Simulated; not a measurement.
# Ti (P6_3/mmc, 2 atoms in the cell): from the cell to its phonons, part 2 of 2

Aim: the vibrations of Ti (P6_3/mmc, 2 atoms in the cell), their spectra, and whether the structure is stable.

DFT PBEsol, scalar-relativistic, plane waves, PAW; PAW set soft_1.

So far. Step 3 (Relaxing to small forces for the phonons): The forces vanish by symmetry and the pressure is 0.000 GPa, within the tolerances set. The cell now holds 16.71 Å³/atom. The relaxed cell has a = 2.900, c = 4.588 Å (conventional setting).

**4. Linear response at the zone centre**

The zone centre comes first: it holds the modes that light can see, as far as symmetry allows. No field response is asked, since the mesh shows no gap.

File input.yaml:

```yaml
crystal:
  lattice:
    - [2.90043546, 0.0, 0.0]
    - [-1.45021773, 2.5118507904, 0.0]
    - [0.0, 0.0, 4.588486561]
  atoms:
    - { symbol: Ti, position: [0.3333333333, 0.6666666667, 0.25] }
    - { symbol: Ti, position: [0.6666666667, 0.3333333333, 0.75] }
kpoints:
  mp_grid: { grid: [21, 21, 12] }
hamiltonian:
  xc: pbesol
  pseudopotentials: { kind: paw, paw: { folder: soft_1 }, xc_functional: pbe }
scf:
  occupations: { method: methfessel_paxton, width: 0.2 }
output:
  eigenvalues: true
phonons:
  method: dfpt
```

Started as:

```
dft run input.yaml --threads 4 --pin off --max-ram 8192MiB --backend cpu --events-out ev --progress --plain --runs-dir out
```

Numbers of over 12 decimals in the logs are rounded to 6 here.

The program printed:

```text
zone centre: on kpoints.mp_grid the ground state, and the responses unless they are solved on pairs of k-points, stand on 847 of the mesh's 5292 k-points, reduced under 4 symmetry operations, with k and −k counted as one. Each operation leaves every solved displacement unchanged or reverses it
[...]
Crystal: 2 atoms, lattice volume = 33.429 Å³
Basis set: ecut = 420 eV, 627 PW (Γ), exchange–correlation on 40×40×64 points (8 copies of the dense FFT grid, shifted against one another)
Bands: 16, of which v1, the nominal top of the filled ones, is band 12 counted from 1 (11 counted from 0)
Symmetry: 24 space group operations
k-points: 847 of 5292 (irreducible under 4 space group operations, time reversal used)
[...]
SCF iter   1: F=—  HF=-4948.270877 eV  |F-HF|=—  |Δ(HF+E_count)|=         —  Δρ=6.44e-2  dr2=1.41e0  ethr=3.10e-3  ⟨swp⟩=4.3  Hψ=118452  notcnv=0
automatic band count: the SCF goes on with 20 bands, as 16 were too few: they end inside the smearing window of the response
[...]
SCF iter   2: F=—  HF=-4947.955939 eV  |F-HF|=—  |Δ(HF+E_count)|=   3.15e-1  S|Δr|=    0.00e0  Δρ=3.68e-2  dr2=4.87e-1  ethr=3.10e-3  ⟨swp⟩=2.0  Hψ=28512  notcnv=0  defer=1172
[...]
SCF iter   8: F=-4947.798710 eV  HF=-4947.798710 eV  |F-HF|=0.00e0  |Δ(HF+E_count)|=  1.06e-10  S|Δr|=    0.00e0  Δρ=4.16e-8  dr2=1.66e-13  ethr=1.00e-12  ⟨swp⟩=8.9  Hψ=67681  notcnv=0
SCF 1 converged in 8 iterations: F = -4947.798710 eV  dr2 = 1.66e-13
[...]
DFPT response loops at Γ: preconditioner auto → Kerker (q_TF=auto, 2.582 Å⁻¹) (partly filled bands, converged f_vac=0.000); β = 1.00, the filter's whole step (`scf.mixing.beta` (0.50) is not read by the response loops under this deck's `scf.mixing.preconditioner`; to damp them name `kerker` or `kerker_dos`, under which they read `scf.mixing.beta`, and type it under 1.00, their step now; both keys bind the ground state too); Broyden in place of MSR1
SCF converged after 8 iterations
[...]
Free energy (F): -4947.798710 eV
[...]
Internal energy: -4947.803190 eV  (E = F + TS)
E sigma→0 (E₀):  -4947.799830 eV
Entropy (-TS):   0.004479 eV (2.240 meV/atom)
Fermi energy:    13.786992 eV
Step filling:    the computed levels leave a gap of 0.0000 eV = 0.0 smearing widths at the electron count; against every level under it full and every level over it empty, smearing changes F+E_penalty+E_count by +1.700 meV and its σ→0 estimate by +0.580 meV
[...]
--- Band table (eV; the first three rows and the last of 847) ---
  k-point 0: bands = [... 8 lower, 7.5025, 10.9871, 14.5675, 14.5675, 14.6594, 14.7043, 15.1018, 15.1018, ... 4 higher]
  k-point 1: bands = [... 8 lower, 7.5636, 10.9632, 14.5338, 14.5338, 14.5470, 14.6695, 15.0663, 15.0663, ... 4 higher]
  k-point 2: bands = [... 8 lower, 7.7443, 10.8763, 14.2758, 14.4647, 14.4647, 14.5689, 14.9703, 14.9703, ... 4 higher]
  k-point 846: bands = [... 8 lower, 11.6270, 11.6270, 13.1953, 13.1953, 13.6895, 13.6895, 15.3534, 15.3534, ... 4 higher]
--- Phonons (Γ-DFPT): 2 representative perturbations + reference, on 847 of 5292 k-points (Σ response iterations 6) ---
  k mesh reduced under 4 symmetry operations, with k and −k counted as one. Each operation leaves every solved displacement unchanged or reverses it
  ASR residual: 6.088e-6 → 0.000e0 eV/Å²; symmetrization residual: 4.392e-13 eV/Å²
  ASR residual per site (eV/Å²): 6.09e-6 6.09e-6
  Γ frequencies (cm⁻¹): 0.00 0.00 0.00 127.38 127.38 192.88
  non-analytic LO–TO correction: not included (Born effective charges unavailable; polar crystals: no LO–TO splitting at Γ)
```

The job ended after 83 s (4 threads of Intel Xeon at 2.50GHz (Skylake/Cascade Lake), shared host; peak memory 1.9 GiB; 4.4 min of CPU time).

The column dr2 measures how far the density is from self-consistency, as an energy; F and HF (Harris–Foulkes) agree once it is small.

Numbers from this step:

```yaml
sum_rule_residual_before_enforcement: 6.09e-6 eV/Å²
point_group: 6/mmm
highest_optical_mode_at_the_zone_centre_no_lo_to_term: 192.9 cm⁻¹
lowest_optical_zone_centre_mode: 127.4 cm⁻¹
```

Patterns of degenerate modes are one choice out of their space. Modes at Γ:

| mode | frequency (cm⁻¹) | symmetry |
| --- | --- | --- |
| 1 | 0.0 | acoustic |
| 2 | 0.0 | acoustic |
| 3 | 0.0 | acoustic |
| 4 | 127.4 | E2g |
| 5 | 127.4 | E2g |
| 6 | 192.9 | B1g |

Displacements in mode 5 (127.4 cm⁻¹), the largest set to 1:
```
Ti1  0.00  1.00  0.00
Ti2  0.00 -1.00  0.00
```

Displacements in mode 6 (192.9 cm⁻¹), the largest set to 1:
```
Ti1  0.00  0.00 -1.00
Ti2  0.00  0.00  1.00
```

Before it was imposed, the acoustic sum rule was missed by 6.1e-6 eV/Å². Small misses are needed for a sound result but don't prove that mesh and cutoff are converged. The lowest optical mode is real, 127 cm⁻¹.

**5. Phonons on a q mesh**

Stability and thermal properties need the whole zone. Linear response on a 3×3×2 q mesh gives force constants as far as a supercell of that size would.

Changes to input.yaml since step 4:

```diff
@@ -19 +19,9 @@
   method: dfpt
+  qmesh: [3, 3, 2]
+  temperatures: { t_max: 1000, t_step: 50 }
+  qpath:
+    path:
+      - [[0.0, 0.0, 0.0], [0.5, 0.0, 0.0], [0.33333333, 0.33333333, 0.0], [0.0, 0.0, 0.0], [0.0, 0.0, 0.5], [0.5, 0.0, 0.5], [0.33333333, 0.33333333, 0.5], [0.0, 0.0, 0.5]]
+      - [[0.5, 0.0, 0.5], [0.5, 0.0, 0.0]]
+      - [[0.33333333, 0.33333333, 0.5], [0.33333333, 0.33333333, 0.0]]
+    npoints: 10
```

The program printed:

```text
[...]
Crystal: 2 atoms, lattice volume = 33.429 Å³
Basis set: ecut = 420 eV, 627 PW (Γ), exchange–correlation on 40×40×64 points (8 copies of the dense FFT grid, shifted against one another)
Bands: 16, of which v1, the nominal top of the filled ones, is band 12 counted from 1 (11 counted from 0)
Symmetry: 24 space group operations
k-points: 336 of 5292
[...]
SCF iter   1: F=—  HF=-4948.270890 eV  |F-HF|=—  |Δ(HF+E_count)|=         —  Δρ=6.44e-2  dr2=1.41e0  ethr=3.10e-3  ⟨swp⟩=4.4  Hψ=47305  notcnv=0
[...]
SCF iter   8: F=-4947.798710 eV  HF=-4947.798710 eV  |F-HF|=2.73e-12  |Δ(HF+E_count)|=  1.02e-10  S|Δr|=    0.00e0  Δρ=4.18e-8  dr2=1.75e-13  ethr=1.00e-12  ⟨swp⟩=8.9  Hψ=26770  notcnv=0
SCF 1 converged in 8 iterations: F = -4947.798710 eV  dr2 = 1.75e-13
[...]
NSCF: frozen V_eff on 336 k-points
[...]
DFPT response loops at q = (0, 0, 0) (fractional): preconditioner auto → Kerker (q_TF=auto, 2.582 Å⁻¹) (partly filled bands, converged f_vac=0.000); β = 1.00, the filter's whole step (`scf.mixing.beta` (0.50) is not read by the response loops under this deck's `scf.mixing.preconditioner`; to damp them name `kerker` or `kerker_dos`, under which they read `scf.mixing.beta`, and type it under 1.00, their step now; both keys bind the ground state too); Broyden in place of MSR1
[...]
SCF converged after 8 iterations
[...]
Free energy (F): -4947.798710 eV
[...]
Internal energy: -4947.803190 eV  (E = F + TS)
E sigma→0 (E₀):  -4947.799830 eV
Entropy (-TS):   0.004479 eV (2.240 meV/atom)
Fermi energy:    13.786992 eV
[...]
--- Band table (eV; the first three rows and the last of 336) ---
  k-point 0: bands = [... 8 lower, 7.5025, 10.9871, 14.5675, 14.5675, 14.6594, 14.7043, 15.1018, 15.1018, ... 4 higher]
  k-point 1: bands = [... 8 lower, 7.5636, 10.9632, 14.5338, 14.5338, 14.5470, 14.6695, 15.0663, 15.0663, ... 4 higher]
  k-point 2: bands = [... 8 lower, 7.7443, 10.8763, 14.2758, 14.4647, 14.4647, 14.5689, 14.9703, 14.9703, ... 4 higher]
  k-point 335: bands = [... 8 lower, 12.4674, 12.4674, 12.6331, 12.6331, 13.5774, 13.5774, 15.5221, 15.5221, ... 4 higher]
--- Phonons (Γ-DFPT): 2 representative perturbations + reference (Σ response iterations 6) ---
  ASR residual: 1.397e-6 → 0.000e0 eV/Å²; symmetrization residual: 6.805e-12 eV/Å²
  ASR residual per site (eV/Å²): 1.40e-6 1.40e-6
  Γ frequencies (cm⁻¹): 0.00 0.00 0.00 127.38 127.38 192.88
--- Phonons (arbitrary-q DFPT): 6 irreducible q on the 3×3×2 mesh ---
  q = [0.0000, 0.0000, 0.0000] (star 1, of the zone-centre solve; hermiticity 3.12e-14, symmetrization 2.08e-12): 0.00 0.00 0.00 127.38 127.38 192.88
  q = [0.0000, 0.0000, -0.5000] (star 1, 2 solved perturbations in 1183 linear systems a pass and spin channel, the states on 847 of 5292 k-point pairs; hermiticity 2.40e-11, symmetrization 4.78e-7): 87.45 87.45 87.45 87.45 193.15 193.15
  q = [0.0000, 0.3333, 0.0000] (star 6, 3 solved perturbations on 1617 of 5292 k-point pairs; hermiticity 5.16e-7, symmetrization 1.98e-7): 92.49 109.65 211.73 212.17 217.93 252.14
[...]
sum rule: each row above includes the acoustic sum rule's correction from the zone centre's row sums; it moved no ω² by more than (0.09 cm⁻¹)²
  mesh force constants: q→R imaginary residual 1.73e-16; ASR residual 1.397e-6 → 0.000e0 eV/Å²; symmetrization residual 5.329e-15 eV/Å²
  interpolated dispersion: 93 rows × 6 modes
  density of states and harmonic sums: on the 24×24×14 q-mesh, interpolated from the force constants of a 3×3×2 supercell (no non-analytic term)
  largest difference from the sums on the solved wave vectors: F 7.38e-3 eV, S 2.96e-5 and C_V 1.43e-5 eV/K
  zero-point energy: 0.068781 eV/cell   skipped modes (ω ≤ 0): 3   left out of the sums: 6.20e-5 of the cell's modes: C_V's classical limit lies that fraction below 3 k_B per atom; for a crystal, a wire or a layer, F and S can be off by more, and a phonons.interpolated_qmesh denser along its periods is the remedy for the sampling
```

Elapsed: 8.2 min, on 4 threads; peak memory 2.8 GiB; 29 min of CPU time.

Numbers from this step:

```
sum-rule residual before enforcement                    : 1.40e-6 eV/Å²
lowest frequency on the path                            : 0 cm⁻¹
highest frequency on the path or at a solved wavevector : 292.6 cm⁻¹
mean frequency                                          : 184.9 cm⁻¹
Debye temperature (second moment)                       : 362 K
logarithmic mean frequency                              : 172.8 cm⁻¹
lowest mode on the q mesh (acoustic modes at Γ apart)   : 9.82 cm⁻¹
zero-point energy per atom                              : 34.39 meV
heat capacity at 300 K                                  : 23.23 J/(mol atoms K)
vibrational entropy at 300 K                            : 30.50 J/(mol atoms K)
```

Frequencies (cm⁻¹) solved at each irreducible wavevector; negative means imaginary. Frequencies by wavevector, by row:

| q in reciprocal lattice units | star | mode 1 | mode 2 | mode 3 | mode 4 | mode 5 | mode 6 |
| --- | --- | --- | --- | --- | --- | --- | --- |
| 0 0 0 | 1 | 0 | 0 | 0 | 127.4 | 127.4 | 192.9 |
| 0 0 -0.5 | 1 | 87.5 | 87.5 | 87.5 | 87.5 | 193.2 | 193.2 |
| 0 0.3333 0 | 6 | 92.5 | 109.7 | 211.7 | 212.2 | 217.9 | 252.1 |
| 0 0.3333 -0.5 | 6 | 165.2 | 165.2 | 168.2 | 168.2 | 260.7 | 260.7 |
| 0.3333 0.3333 0 | 2 | 178.5 | 178.5 | 197.5 | 197.5 | 227.1 | 292.6 |
| 0.3333 0.3333 -0.5 | 2 | 9.8 | 9.8 | 256 | 256 | 269.2 | 269.2 |

Interpolated from a 3×3×2 q mesh, rough between the solved points. The phonon branches at the labelled points (cm⁻¹):

| point | branch 1 | branch 2 | branch 3 | branch 4 | branch 5 | branch 6 |
| --- | --- | --- | --- | --- | --- | --- |
| Γ | 0 | 0 | 0 | 127 | 127 | 193 |
| halfway | 80 | 83 | 169 | 194 | 209 | 224 |
| M | 99 | 139 | 208 | 239 | 255 | 268 |
| halfway | 142 | 151 | 200 | 216 | 254 | 279 |
| K | 178 | 178 | 198 | 198 | 227 | 293 |
| halfway | 97 | 121 | 154 | 210 | 226 | 232 |
| Γ | 0 | 0 | 0 | 127 | 127 | 193 |
| halfway | 46 | 46 | 117 | 117 | 122 | 203 |
| A | 87 | 87 | 87 | 87 | 193 | 193 |
| halfway | 150 | 150 | 155 | 155 | 238 | 238 |
| L | 170 | 170 | 181 | 181 | 282 | 282 |
| halfway | 94 | 94 | 232 | 232 | 277 | 277 |
| H | 10 | 10 | 256 | 256 | 269 | 269 |
| halfway | 120 | 120 | 195 | 195 | 245 | 245 |
| A | 87 | 87 | 87 | 87 | 193 | 193 |
| jump to L | 170 | 170 | 181 | 181 | 282 | 282 |
| halfway | 128 | 160 | 191 | 223 | 269 | 271 |
| M | 99 | 139 | 208 | 239 | 255 | 268 |
| jump to H | 10 | 10 | 256 | 256 | 269 | 269 |
| halfway | 110 | 110 | 235 | 244 | 244 | 281 |
| K | 178 | 178 | 198 | 198 | 227 | 293 |

The phonon branches as a text plot (rows in cm⁻¹):

```
    287 |          *****                  **                   **
    274 |         *     *                *  ******       **   *
    262 |     *****                     *         *        ***
    250 |       *  *   ***             *      ***  *        ***
    238 |    * ***  * *               *      *   *         ** *
    226 |     **  *  *                      *       *     *    **
    213 |    ***** *     **          *            *  *   *  *
    201 | ****    **** ** ***  ******      *       *  **   *    *
    189 |*          * **   * **   *                     * *
    177 |  **       ** **  *            ***         *    *      *
    165 |  *        * * **  *          ****              **
    152 | *       **   *    *    *    *                  * *
    140 |** *   **       **  *             *         *      *  *
    128 |*     *  *     *    ***     *              *     *
    116 |     *          *      *    *      *     ** **    *
    104 |  * *  **        **     *  *                 *     *
     91 |    ***                  **                   **     *
     79 |                 ***     *          *
     67 | * *                    *               *
     55 |  *               **  *
     43 | *                 **  *             *              *
     30 |**                                     *
     18 |*                   * *
      6 |                     *                *
         Γ      M    K        Γ   A       L    H       A|L M|H  K
```

Tetrahedra on a 24×24×14 mesh, mean over bins of 5 cm-1. Interpolated from a 3×3×2 q mesh, rough between the solved points. Table of phonon density of states by wavenumber; read off at these points:

| wavenumber (cm⁻¹) | phonon density of states (1/cm⁻¹/cell) |
| --- | --- |
| 2 | 1.0e-5 |
| 12 | 1.1e-4 |
| 22 | 4.8e-4 |
| 32 | 0.00124 |
| 42 | 0.00222 |
| 52 | 0.00352 |
| 62 | 0.00515 |
| 72 | 0.00741 |
| 82 | 0.0105 |
| 92 | 0.0153 |
| 102 | 0.0260 |
| 112 | 0.0361 |
| 122 | 0.0288 |
| 132 | 0.0287 |
| 142 | 0.0274 |
| 152 | 0.0243 |
| 162 | 0.0223 |
| 172 | 0.0156 |
| 182 | 0.0254 |
| 192 | 0.0350 |
| 202 | 0.0353 |
| 208 | 0.0435 |
| 212 | 0.0380 |
| 222 | 0.0309 |
| 232 | 0.0326 |
| 242 | 0.0276 |
| 252 | 0.0355 |
| 262 | 0.0337 |
| 268 | 0.0435 |
| 272 | 0.0408 |
| 282 | 0.00732 |
| 292 | 6.0e-4 |

Second derivatives of the energy by pair, one row for each kind of neighbour of each atom listed. Each entry sums the pair over the periodic images of the supercell that the q mesh stands for, and in a polar crystal it holds the long-range dipole part too. Force constants by pair, by row:

| atom | neighbour | distance (Å) | third of the trace (eV/Å²) | along the pair's line (eV/Å²) |
| --- | --- | --- | --- | --- |
| Ti1 | itself | 0 | 6.677 | – |
| Ti1 | Ti | 2.84 | -0.5557 | -1.872 |
| Ti1 | Ti | 2.9 | -0.6199 | -1.417 |
| Ti1 | Ti | 4.06 | 0.2 | 0.4202 |
| Ti1 | Ti | 4.588 | -0.2997 | -1.883 |
| Ti1 | Ti | 4.989 | 0.0152 | 0.0492 |
| Ti1 | Ti | 5.024 | -0.1964 | -0.2367 |
| Ti1 | Ti | 5.428 | -0.0623 | -0.0562 |
| Ti1 | Ti | 6.804 | 0.0761 | 0.0728 |
| Ti2 | itself | 0 | 6.677 | – |
| Ti2 | Ti | 2.84 | -0.5557 | -1.872 |
| Ti2 | Ti | 2.9 | -0.6199 | -1.417 |
| Ti2 | Ti | 4.06 | 0.2 | 0.4202 |
| Ti2 | Ti | 4.588 | -0.2997 | -1.883 |
| Ti2 | Ti | 4.989 | 0.0152 | 0.0492 |
| Ti2 | Ti | 5.024 | -0.1964 | -0.2367 |
| Ti2 | Ti | 5.428 | -0.0623 | -0.0562 |
| Ti2 | Ti | 6.804 | 0.0761 | 0.0728 |

Harmonic thermodynamic functions per atom, from the density of states. Interpolated from a 3×3×2 q mesh, rough between the solved points. Thermodynamic functions, by row:

| T (K) | F_vib (meV/atom) | S (J/mol-atom/K) | C_V (J/mol-atom/K) |
| --- | --- | --- | --- |
| 0 | 34.39 | 0 | 0 |
| 50 | 34.11 | 2.076 | 5.241 |
| 100 | 31.38 | 8.752 | 14.38 |
| 200 | 15.4 | 21.43 | 21.34 |
| 300 | -11.76 | 30.5 | 23.23 |
| 400 | -47.05 | 37.3 | 23.95 |
| 500 | -88.6 | 42.69 | 24.3 |
| 600 | -135.2 | 47.14 | 24.5 |
| 700 | -186.1 | 50.92 | 24.61 |
| 800 | -240.6 | 54.21 | 24.69 |
| 900 | -298.3 | 57.12 | 24.74 |
| 1000 | -358.9 | 59.73 | 24.78 |

Harmonic mean-square displacement, third of the trace. Interpolated from a 3×3×2 q mesh, rough between the solved points. Mean square displacements, by row:

| T (K) | Ti1 U_eq (Å²) | Ti2 U_eq (Å²) |
| --- | --- | --- |
| 0 | 0.00223 | 0.00223 |
| 100 | 0.00331 | 0.00331 |
| 300 | 0.00793 | 0.00793 |
| 600 | 0.01545 | 0.01545 |

Symmetry leaves 6 wavevectors to solve. The lowest mode among them, the acoustic zeros apart, lies at q = (0.333, 0.333, -0.5) and is real, 9.8 cm⁻¹.

**6. Summary of results**

* space group after relaxation (within 0.01 Å): P6_3/mmc
* volume per atom: 16.7 Å³
* electronic character: no gap on this mesh
* highest optical mode at the zone centre (no LO-TO term): 193 cm⁻¹
* lowest optical zone-centre mode: 127 cm⁻¹
* lowest mode on the q mesh (acoustic modes at Γ apart): 9.8 cm⁻¹
* highest frequency on the path or at a solved wavevector: 293 cm⁻¹
* zero-point energy per atom: 34.4 meV
* heat capacity at 300 K: 23.2 J/(mol atoms K)
* vibrational entropy at 300 K: 30.5 J/(mol atoms K)
* Debye temperature (second moment): 362 K
* imaginary modes on the 3×3×2 q mesh: none

What this shows: The structure is a minimum as far as tested: no mode is imaginary at the 6 irreducible wavevectors of the 3×3×2 mesh, and the softest away from the acoustic zeros lies at 10 cm⁻¹. The optical modes at Γ span 127 to 193 cm⁻¹. The q mesh stands for a supercell only 8.7 Å across, so branches between the solved wavevectors are rough. With no gap, or one that is small against the smearing, the frequencies hang on the k mesh and the smearing, most of all near Kohn anomalies. The PAW files were made for PBE and serve the other functionals too. These are harmonic frequencies at zero temperature: anharmonic shifts, linewidths and thermal expansion are left out.

[Logs are printed without paths, hosts, clocks, repeated set-up lines and the standing remarks that a program may print on its own settings, such as how far it seeks lower states.]

[Hosts, paths, dates, database ids (printed as entryN), source tags and the programs' standing remarks are cut or masked in the printed files.]
